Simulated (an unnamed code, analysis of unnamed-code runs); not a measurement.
# C adatom (on top) on monolayer Bi2Se3

Question: how strongly does the C adatom (on top) bind to monolayer Bi2Se3, in which spin state, and does it put states into the gap? Model: a cell of 45 host atoms with 1 C put in, with vacuum above and below.

Method: plane-wave PAW DFT, PBE; supercells relaxed in a periodic cell with vacuum, the primitive cell and the final single points with the Coulomb interaction cut along the normal, in the unnamed code.

### 1. Starting point

The cell holds 46 atoms: 18 Bi, 27 Se and 1 C. Cell: a = 12.553 Å, b = 12.553 Å, c = 46.000 Å, α = 90.0°, β = 90.0°, γ = 120.0°. It derives from Bi2Se3 (Bi2Se3 monolayer (from R-3m)), repeated 3×3×1. Vacuum lies along c. Nearest the centre at fractional (0.556, 0.444, 0.615): C46 at 0.00 Å, Se25 at 1.77 Å, Bi36 at 4.11 Å, Bi16 at 4.11 Å, Bi21 at 4.11 Å, Se20 at 4.54 Å, Se40 at 4.54 Å, Se45 at 4.54 Å.

Structure file:

```xyz
46
Lattice="12.5526 0.0000 0.0000 -6.2763 10.8708 0.0000 0.0000 0.0000 46.0000" Properties=species:S:1:pos:R:3
Bi    0.0000    2.4157   24.9550
Bi    2.0921    1.2079   21.0450
Se    2.0921    3.6236   23.0000
Se    0.0000    2.4157   19.4826
Se    2.0921    1.2079   26.5174
Bi   -2.0921    6.0394   24.9550
Bi    0.0000    4.8315   21.0450
Se    0.0000    7.2472   23.0000
Se   -2.0921    6.0394   19.4826
Se    0.0000    4.8315   26.5174
Bi   -4.1842    9.6630   24.9550
Bi   -2.0921    8.4551   21.0450
Se   -2.0921   10.8708   23.0000
Se   -4.1842    9.6630   19.4826
Se   -2.0921    8.4551   26.5174
Bi    4.1842    2.4157   24.9550
Bi    6.2763    1.2079   21.0450
Se    6.2763    3.6236   23.0000
Se    4.1842    2.4157   19.4826
Se    6.2763    1.2079   26.5174
Bi    2.0921    6.0394   24.9550
Bi    4.1842    4.8315   21.0450
Se    4.1842    7.2472   23.0000
Se    2.0921    6.0394   19.4826
Se    4.1842    4.8315   26.5174
Bi    0.0000    9.6630   24.9550
Bi    2.0921    8.4551   21.0450
Se    2.0921   10.8708   23.0000
Se    0.0000    9.6630   19.4826
Se    2.0921    8.4551   26.5174
Bi    8.3684    2.4157   24.9550
Bi   10.4605    1.2079   21.0450
Se   10.4605    3.6236   23.0000
Se    8.3684    2.4157   19.4826
Se   10.4605    1.2079   26.5174
Bi    6.2763    6.0394   24.9550
Bi    8.3684    4.8315   21.0450
Se    8.3684    7.2472   23.0000
Se    6.2763    6.0394   19.4826
Se    8.3684    4.8315   26.5174
Bi    4.1842    9.6630   24.9550
Bi    6.2763    8.4551   21.0450
Se    6.2763   10.8708   23.0000
Se    4.1842    9.6630   19.4826
Se    6.2763    8.4551   26.5174
C     4.1842    4.8315   28.2831
```

The cell's shortest repeat is 12.6 Å.

### 2. The perfect sheet

One layer is cut from the bulk crystal and relaxed, atoms and in-plane cell, with the Coulomb interaction cut along the normal so that the layer doesn't feel its images.

cell/input.yaml reads:

```yaml
crystal:
  lattice:
    - [4.143, 0.0, 0.0]
    - [-2.0715, 3.587943, 0.0]
    - [0.0, 0.0, 30.966184]
  atoms:
    - { symbol: Bi, position: [0.3333333, 0.6666667, 0.5623898] }
    - { symbol: Bi, position: [0.6666667, 0.3333333, 0.4376102] }
    - { symbol: Se, position: [1.0, 1.0, 0.5] }
    - { symbol: Se, position: [0.3333333, 0.6666667, 0.3875195] }
    - { symbol: Se, position: [0.6666667, 0.3333333, 0.6124805] }
  periodic: [true, true, false]
basis:
  ecutwfc: 420
  xc_grid: 2
hamiltonian:
  xc: pbe
  pseudopotentials: { kind: paw, paw: { folder: soft_1 } }
kpoints:
  mp_grid: { grid: [9, 9, 1] }
scf:
  occupations: { method: fermi_dirac, width: 0.02 }
  max_iter: 80
relax:
  f_tol: 0.005
  max_steps: 60
  cell: {}
output:
  forces: true
checkpoint:
  write: "../cell.run"
  compress: false
  write_wavefunctions: false
  write_every: 100000
```

Launch:

```console
$ dft run input.yaml --threads 32 --pin off --max-ram 84787MiB --backend cuda --events-out ev --progress --plain --runs-dir out --max-vram 78GiB
```

Numbers of over 12 decimals in the logs are rounded to 6 here.

What it wrote:

```text
[... repeated set-up lines and file paths are left out, and long positions are rounded to six places ...]
Warning: crystal.periodic: the lattice vector that does not repeat stood 0.000° off the slab's normal, 30.966 Å along it as the deck builds it. [...]
crystal.periodic: the lattice vector that does not repeat stood 0.000° off the slab's normal, 30.966 Å along it as the deck builds it. [...]
Engine: dft, aarch64-unknown-linux-gnu
Pseudopotentials: kind: paw
Pseudopotential: Bi, paw, valence charge 15, recommended cutoff 420 eV (normal), soft_1/Bi.paw
Pseudopotential: Se, paw, valence charge 16, recommended cutoff 420 eV (normal), soft_1/Se.paw
Functional definition: PBE
  parameter kappa = 0.804
  parameter beta = 0.066725
  exchange = pbe_x(kappa = kappa, mu = beta*pi^2/3)
  correlation = pbe_c(beta = beta)
[...]
Crystal: 5 atoms, lattice volume = 560.886 Å³
Basis set: ecut = 420 eV, 10795 PW (Γ), exchange–correlation on 60×60×512 points (8 copies of the dense FFT grid, shifted against one another)
Bands: 47, of which v1, the nominal top of the filled ones, is band 39 counted from 1 (38 counted from 0)
Symmetry: 12 space group operations
Space group: P-3m1 (ITA 164), of the structure as read, at distance tolerance 8.2e-5 Å
k-points: 12 of 81
Non-local potential: Bi, projectors of the file, l = 0: 2, l = 1: 2, l = 2: 2, l = 3: 1
Non-local potential: Se, projectors of the file, l = 0: 2, l = 1: 2, l = 2: 3, l = 3: 1
PAW form: soft (Blöchl's): semilocal exchange-correlation on the pseudo side does not see the compensation charge
[...]
SCF 1 converged in 9 iterations: F = -41207.657868 eV  dr2 = 8.85e-8
[...]
SCF 2 converged in 7 iterations: F = -41207.650391 eV  dr2 = 9.27e-8
[...]
SCF 3 converged in 11 iterations: F = -41207.680057 eV  dr2 = 1.91e-12
[...]
SCF 4 converged in 7 iterations: F = -41207.680238 eV  dr2 = 1.67e-9
[...]
SCF 5 converged in 8 iterations: F = -41207.680420 eV  dr2 = 1.30e-11
[...]
SCF converged after 8 iterations
Free energy (F): -41207.680420 eV
Harris-Foulkes:  -41207.680420 eV  (|F-HF|=4.70e-9)
Internal energy: -41207.680420 eV  (E = F + TS)
E sigma→0 (E₀):  -41207.680420 eV
Fermi energy:    -5.540858 eV
--- Per-component energies (eV) ---
  E_band       = -2461.418067
  E_kinetic    = 832.636578
  E_local      = -244584.479152  (includes V_loc(G=0)·N_el)
  E_nonlocal   = -245.063896
  E_hartree    = 121608.224777
  E_xc         = -559.150354
  E_vxc        = -533.388959  (∫ρ·V_xc dr)
  E_paw        = -27712.577267  (= ΣΔE_a)
  E_vpaw       = -1147.570975  (= ΣTr[D̂ρ^β])
  E_aug_tail   = -0.000683  (compensation charges beyond the density's cutoff)
  E_ewald      = 109452.729576
  E_smearing   = -0.000000  (= −TS)
  E_closure    = -0.000000  (closes the sum)
  Σ components = -41207.680420   (vs F -41207.680420, Δ=0.00e0)
--- Forces (eV/Å), atoms counted from 1 ---
  atom   1  Bi    -0.00000000     0.00000000    -0.00016629
  atom   2  Bi     0.00000000    -0.00000000     0.00016629
  atom   3  Se     0.00000000    -0.00000000     0.00000000
  atom   4  Se    -0.00000000     0.00000000     0.00236124
  atom   5  Se     0.00000000    -0.00000000    -0.00236124
  max |Σ_I F_I| component: 2.10e-30 eV/Å
--- 2D stress c σ (N/m, compression-positive) ---
        0.010910       0.000000       0.000000
        0.000000       0.010910       0.000000
        0.000000       0.000000       0.000000
  P = ½ c Tr σ = 0.0109 N/m
--- Band table (eV; the first three rows and the last of 12) ---
  k-point 0: bands = ["-52.6680", "-52.6680", "-52.6680", "-52.6680", [... 39 left out ...] "-2.8823", "-2.8823", "-0.4836", "-0.4551"]
  k-point 1: bands = ["-52.6680", "-52.6680", "-52.6680", "-52.6680", [... 39 left out ...] "-2.7066", "-2.5384", "-0.3460", "-0.2936"]
  [... further k-points left out ...]
--- Relaxed structure (4 steps of the walk, 3 accepted, 1 SCFs on fresh bases) ---
  F+E_penalty+E_count = -41207.68041953 eV   max|allowed force component| = 2.361e-3 eV/Å   (the final SCF, on the basis selected at the relaxed cell)
  cell:  # Å, volume = 572.0940 Å³
    - [4.184190, 0.0, 0]
    - [-2.092095, 3.623615, 0]
    - [0, 0, 37.732367]
  atoms:
    - { symbol: Bi, position: [0.333333, 0.666667, 0.462153] }
    - { symbol: Bi, position: [0.666667, 0.333333, 0.358527] }
    - { symbol: Se, position: [1.0, 1.000000, 0.410340] }
    - { symbol: Se, position: [0.333333, 0.666667, 0.317119] }
    - { symbol: Se, position: [0.666667, 0.333333, 0.503561] }
```

The job ended after 5.8 s (1 × NVIDIA GB200 with 32 threads of Arm Neoverse V2, shared host; peak memory 1.2 GiB; 37 s of CPU time).

The in-plane vectors went from 4.143 and 4.143 Å, as in the bulk, to 4.184 and 4.184 Å; the layer is 7.03 Å thick between its outer atoms.

### 3. Does the sheet stay flat and symmetric?

The defect-free supercell is relaxed from atoms displaced by 0.08 Å at random. A buckling or a charge-density wave of the sheet itself would otherwise be counted to the defect.

pristine.relax/input.yaml reads:

```yaml
crystal:
  lattice:
    - [12.5525689829, 0.0, 0.0]
    - [-6.2762844914, 10.8708436219, 0.0]
    - [0.0, 0.0, 19.0]
  atoms:
    - { symbol: Bi, position: [0.1111111111, 0.2222222222, 0.6028962954] }
    - { symbol: Bi, position: [0.2222222222, 0.1111111111, 0.3971037046] }
    - { symbol: Se, position: [0.3333333333, 0.3333333333, 0.5] }
    - { symbol: Se, position: [0.1111111111, 0.2222222222, 0.3148712885] }
[... 35 atom lines left out ...]
    - { symbol: Se, position: [0.8888888889, 0.4444444444, 0.6851287115] }
    - { symbol: Bi, position: [0.7777777778, 0.8888888889, 0.6028962954] }
    - { symbol: Bi, position: [0.8888888889, 0.7777777778, 0.3971037046] }
    - { symbol: Se, position: [1.0, 1.0, 0.5] }
    - { symbol: Se, position: [0.7777777778, 0.8888888889, 0.3148712885] }
    - { symbol: Se, position: [0.8888888889, 0.7777777778, 0.6851287115] }
basis:
  ecutwfc: 420
  xc_grid: 2
hamiltonian:
  xc: pbe
  pseudopotentials: { kind: paw, paw: { folder: soft_1 } }
kpoints:
  mp_grid: { grid: [2, 2, 1] }
scf:
  occupations: { method: fermi_dirac, width: 0.01 }
  max_iter: 80
output:
  forces: true
relax:
  f_tol: 0.015
  max_steps: 100
  random_displacement: { amplitude: 0.08, seed: 5879 }
```

What it wrote:

```text
[...]
Crystal: 45 atoms, lattice volume = 2592.683 Å³
Basis set: ecut = 420 eV, 50607 PW (Γ), exchange–correlation on 180×180×256 points (8 copies of the dense FFT grid, shifted against one another)
Bands: 422, of which v1, the nominal top of the filled ones, is band 351 counted from 1 (350 counted from 0)
Symmetry: 1 space group operations
k-points: 4
[...]
SCF iter   1: F=—  HF=-370876.762651 eV  |F-HF|=—  |Δ(HF+E_count)|=         —  Δρ=2.29e-2  dr2=3.65e1  ethr=3.10e-3  ⟨swp⟩=6.0  Hψ=6231  notcnv=0  defer=67
[...]
SCF iter   2: F=—  HF=-370869.546596 eV  |F-HF|=—  |Δ(HF+E_count)|=    7.22e0  Δρ=9.59e-3  dr2=1.08e1  ethr=3.10e-3  ⟨swp⟩=3.0  Hψ=2359  notcnv=0  defer=262
[...]
SCF iter  11: F=-370868.397097 eV  HF=-370868.397097 eV  |F-HF|=1.57e-7  |Δ(HF+E_count)|=   4.96e-6  Δρ=5.06e-6  dr2=1.56e-6  ethr=8.01e-10  ⟨swp⟩=4.0  Hψ=5795  notcnv=0
[...]
- { symbol: Bi, position: [0.112156, 0.555385, 0.602514] }
    - { symbol: Bi, position: [0.223128, 0.444123, 0.397117] }
    - { symbol: Se, position: [0.334302, 0.666400, 0.499771] }
    - { symbol: Se, position: [0.112028, 0.555295, 0.314728] }
    - { symbol: Se, position: [0.223263, 0.444239, 0.684891] }
    - { symbol: Bi, position: [0.112072, 0.888613, 0.602614] }
    - { symbol: Bi, position: [0.223169, 0.777507, 0.397057] }
    - { symbol: Se, position: [0.334266, 0.999705, 0.499809] }
    - { symbol: Se, position: [0.112163, 0.888721, 0.314657] }
[...]
- { symbol: Bi, position: [0.445420, 0.221960, 0.602564] }
    - { symbol: Bi, position: [0.556462, 0.110758, 0.397111] }
[...]
- { symbol: Bi, position: [0.778771, 0.555307, 0.602592] }
    - { symbol: Bi, position: [0.889804, 0.444114, 0.397146] }
[...]
- { symbol: Se, position: [0.889924, 0.444280, 0.684957] }
    - { symbol: Bi, position: [0.778747, 0.888581, 0.602601] }
    - { symbol: Bi, position: [0.889809, 0.777497, 0.397106] }
    - { symbol: Se, position: [1.000983, 0.999715, 0.499868] }
    - { symbol: Se, position: [0.778735, 0.888561, 0.314683] }
    - { symbol: Se, position: [0.889925, 0.777471, 0.684999] }
[key lines of the parts left out:]
SCF converged after 9 iterations
```

Elapsed: 6.5 s, on 1 × NVIDIA GB200 with 32 threads; peak memory 1.6 GiB; 21 s of CPU time.

At a 2×2×1 Γ-centred mesh the symmetric supercell lies within 1 meV an atom of the primitive cell's dense mesh.

It returns to the energy of the symmetric cell, so the symmetric sheet is kept as the host.

### 4. Band edges against the vacuum level

With the interaction cut along the normal, the potential far from the sheet is the zero of energy, so band edges and defect states of different cells share one scale, as long as a cell has no dipole along the normal.

host/input.yaml reads:

```yaml
crystal:
  lattice:
    - [4.184189661, 0.0, 0.0]
    - [-2.0920948305, 3.6236145406, 0.0]
    - [0.0, 0.0, 46.0]
  atoms:
    - { symbol: Bi, position: [0.3333333333, 0.6666666667, 0.5425006438] }
    - { symbol: Bi, position: [0.6666666667, 0.3333333333, 0.4574993562] }
    - { symbol: Se, position: [1.0, 1.0, 0.5] }
    - { symbol: Se, position: [0.3333333333, 0.6666666667, 0.4235337931] }
    - { symbol: Se, position: [0.6666666667, 0.3333333333, 0.5764662069] }
  periodic: [true, true, false]
basis:
  ecutwfc: 420
  xc_grid: 2
hamiltonian:
  xc: pbe
  pseudopotentials: { kind: paw, paw: { folder: soft_1 } }
kpoints:
  mp_grid: { grid: [6, 6, 1] }
  band_path: { path: [VBM, CBM], npoints: 1 }
scf:
  occupations: { method: fixed }
  max_iter: 80
output:
  forces: true
  eigenvalues: true
  write_potential: true
  volumetric_format: npy
```

What it wrote:

```text
[...]
device memory: the entry about to start is reckoned to put 13.0 GiB on a device that reports 144.9 GiB free (of which the cap on the GPU budget leaves the run 78.0 GiB)
GPU FFT provider: cuFFT
GPU libraries: cuBLAS 13.8.1, cuFFT 12.4.0, cuSOLVER 12.3.2
GPU matrix products: emulated (plane waves: as basis.precision tells), large ones in fixed point in workspaces of 1.00 GiB
Crystal: 5 atoms, lattice volume = 697.447 Å³
Basis set: ecut = 420 eV, 13455 PW (Γ), exchange–correlation on 60×60×640 points (8 copies of the dense FFT grid, shifted against one another)
Bands: 47, of which v1, the nominal top of the filled ones, is band 39 counted from 1 (38 counted from 0)
Symmetry: 12 space group operations
[...]
k-points: 7 of 36
[...]
GPU buffer pool allocated for 288000 grid points (all kernels)
GPU transforms: local potential and band sums: pruned to the plane-wave sphere, on 27×27×320
[...]
SCF iter   1: F=—  HF=-41208.599167 eV  |F-HF|=—  |Δ(HF+E_count)|=         —  Δρ=1.46e-2  dr2=4.01e0  ethr=3.10e-3  ⟨swp⟩=6.6  Hψ=1156  notcnv=0  defer=38
[...]
SCF iter   9: F=-41207.677046 eV  HF=-41207.677046 eV  |F-HF|=3.41e-8  |Δ(HF+E_count)|=   4.51e-7  Δρ=2.33e-6  dr2=9.13e-8  ethr=1.28e-10  ⟨swp⟩=35.0  Hψ=4324  notcnv=0
SCF 1 converged in 9 iterations: F = -41207.677046 eV  dr2 = 9.13e-8
[...]
NSCF: frozen V_eff on 7 k-points
[...]
SCF converged after 9 iterations
Free energy (F): -41207.677046 eV
[...]
Internal energy: -41207.677046 eV  (E = F + TS)
E sigma→0 (E₀):  -41207.677046 eV
Fermi energy:    -6.055536 eV
[...]
--- Forces (eV/Å), atoms counted from 1 ---
  atom   1  Bi    -0.00000000    -0.00000000    -0.03024521
  atom   2  Bi     0.00000000     0.00000000     0.03024521
  atom   3  Se    -0.00000000     0.00000000     0.00000000
  atom   4  Se    -0.00000000    -0.00000000    -0.01482281
  atom   5  Se     0.00000000     0.00000000     0.01482281
  max |Σ_I F_I| component: 9.25e-18 eV/Å
--- Band table (eV; the first three rows and the last of 7) ---
[...]
[... further k-points left out ...]
```

Elapsed: 3.4 s, on 1 × NVIDIA GB200 with 32 threads; peak memory 1.6 GiB; 15 s of CPU time.

The column dr2 measures how far the density is from self-consistency, as an energy; F and HF (Harris–Foulkes) agree once it is small.

The band edges were searched for over the zone, on the density of this mesh. The valence top lies 5.99 eV and the conduction bottom 5.12 eV below the vacuum level: a gap of 0.87 eV.

[end of part 1 of 2]

[Logs are printed without paths, hosts, clocks, repeated set-up lines and the standing remarks that a program may print on its own settings, such as how far it seeks lower states.]

[Hosts, paths, dates, database ids (printed as entryN), source tags and the programs' standing remarks are cut or masked in the printed files.]

[Maps of the electrostatic potential energy from the unnamed code leave out the sawtooth potential of an applied field or a dipole correction, so their vacuum need not be flat.]
